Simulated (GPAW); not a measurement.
# O K edge of the forms of BaBiO3

Can the O K edge tell the forms of BaBiO3 apart?

Each spectrum comes from a core-hole supercell calculation (GPAW, LDA, excited-electron core hole (neutral cell), supercells with 6.3 to 7.7 Å between holes, Gaussian full width 0.9 eV up to 4 eV, rising linearly to 3.5 eV at 25 eV, without spin-orbit coupling). Logs are left out.

## Step 1: The absorbers

| crystal | absorber's surroundings | own zero (eV) | rising edge (eV) | first and strongest maxima up to 24 eV above its own zero, eV (height) |
| --- | --- | --- | --- | --- |
| BaBiO3 (R32) | 2 Bi at 2.22 Å (linear, site symmetry 2) | 523.7 | 526.2 | 0.6 eV (0.42), 3.6 eV (2.77), 7.2 eV (1.45), 10.1 eV (1.08) and 14.5 eV (0.95) |
| BaBiO3 (Pm-3m) | 2 Bi at 2.21 Å (linear, site symmetry 4/mmm) | 523.8 | 526.6 | 0.3 eV (0.41), 3.9 eV (2.85), 4.9 eV (3.08), 7.3 eV (1.28) and 14.7 eV (1.01) |

Volume per atom: 17.46 Å³ (R32) and 17.37 Å³ (Pm-3m).

The rising edge is the photon energy at which the scaled intensity first reaches 0.6 (total-energy differences, less 8.8 eV, the free-atom term for the hole's spin); it carries a common error. In the free atom LDA prices this hole about 4 eV below PBE, which is itself good to a few eV.

## Step 2: The spectra

Energy from 523.7 eV, the lowest zero; each curve has a mean of 1 over its first 20 eV:

```tsv
E (eV)	BaBiO3 R32	BaBiO3 Pm-3m
-2.00	0.00	0.00
-1.25	0.00	0.00
-0.50	0.03	0.06
0.25	0.33	0.40
1.00	0.27	0.24
1.75	0.16	0.08
2.50	0.62	0.31
3.25	2.45	1.67
4.00	2.66	2.84
4.75	2.37	3.01
5.50	1.80	2.48
6.25	1.39	1.34
7.00	1.44	1.23
7.75	1.22	1.18
8.50	0.73	0.74
9.25	0.83	0.69
10.00	1.07	0.93
10.75	0.96	0.99
11.50	0.65	0.75
12.25	0.52	0.55
13.00	0.62	0.60
13.75	0.83	0.82
14.50	0.95	1.00
15.25	0.85	0.95
16.00	0.70	0.77
16.75	0.61	0.63
17.50	0.58	0.58
18.25	0.63	0.60
19.00	0.72	0.67
19.75	0.79	0.75
20.50	0.86	0.82
21.25	0.95	0.86
22.00	1.04	0.92
22.75	1.14	1.01
23.50	1.24	1.16
24.25	1.37	1.36
25.00	1.48	1.57
25.75	1.53	1.70
26.50	1.48	1.70
27.25	1.33	1.54
28.00	1.15	1.28
28.75	0.98	1.03
29.50	0.89	0.85
30.25	0.88	0.77
31.00	0.95	0.80
31.75	1.04	0.90
```

## Step 3: Reading

After the best relative shift (up to 4 eV allowed) the shapes differ by 13 % r.m.s. (of the curve's own r.m.s. level). Between 0 and 20 eV on the axis shown, they part most near 5.2 eV, where BaBiO3 (Pm-3m) is higher by 0.9. The rising edges span 0.3 eV, lowest for BaBiO3 (R32). The computed edges of the forms differ. How much of a difference is left by the finite cells wasn't tested for these crystals. A K edge sees empty p states on the absorber.

 Lifetime broadening is put in by hand, and intensities beyond about 20 eV depend on it. Meshes are coarse enough for small ripples in BaBiO3 (R32). An odd electron count makes a spin-paired run metallic (right for a metal, not for a magnetic or distorted insulator) in BaBiO3 (R32) and BaBiO3 (Pm-3m). No gap over 0.35 eV is found on the unit cell's mesh (right for a metal, a fault of the functional for a small-gap or correlated insulator) in BaBiO3 (R32) and BaBiO3 (Pm-3m). Some cells keep the holes under 6.5 Å apart, so shapes are probably not fully converged. The structures are entries of the Materials Project (computed), used as given.

Measured cost of this study's runs, whether or not they are used above (GPAW, LDA, BaBiO3, cutoff 500 eV), on shared hosts:

| run | atoms | k-mesh | spectrum's k-mesh | empty bands | core hole | hardware | wall time |
| --- | --- | --- | --- | --- | --- | --- | --- |
| SCF | 5 | 6×6×6 | – | – | – | 4 MPI ranks of Arm Neoverse V2 | 13 s |
| SCF | 20 | 4×4×4 | – | – | – | 4 MPI ranks of Arm Neoverse V2 | 2.1 min |
| core-level spectrum | 20 | 4×4×4 | 5×5×5 | 209 | XCH | 4 MPI ranks of Arm Neoverse V2 | 12 min |
| SCF | 20 | 3×3×3 | – | – | – | 4 MPI ranks of Arm Neoverse V2 | 49 s |
| SCF | 5 | 6×6×6 | – | – | – | 4 MPI ranks of Intel Xeon Platinum 8488C (Sapphire Rapids) | 23 s |
| SCF | 10 | 3×3×3 | – | – | – | 4 MPI ranks of Intel Xeon Platinum 8488C (Sapphire Rapids) | 22 s |
| core-level spectrum | 10 | 3×3×3 | 4×4×4 | 107 | XCH | 4 MPI ranks of Intel Xeon Platinum 8488C (Sapphire Rapids) | 1.8 min |

[Logs are printed without paths, hosts, clocks, repeated set-up lines and the standing remarks that a program may print on its own settings, such as how far it seeks lower states.]

[Hosts, paths, dates, database ids (printed as entryN), source tags and the programs' standing remarks are cut or masked in the printed files.]
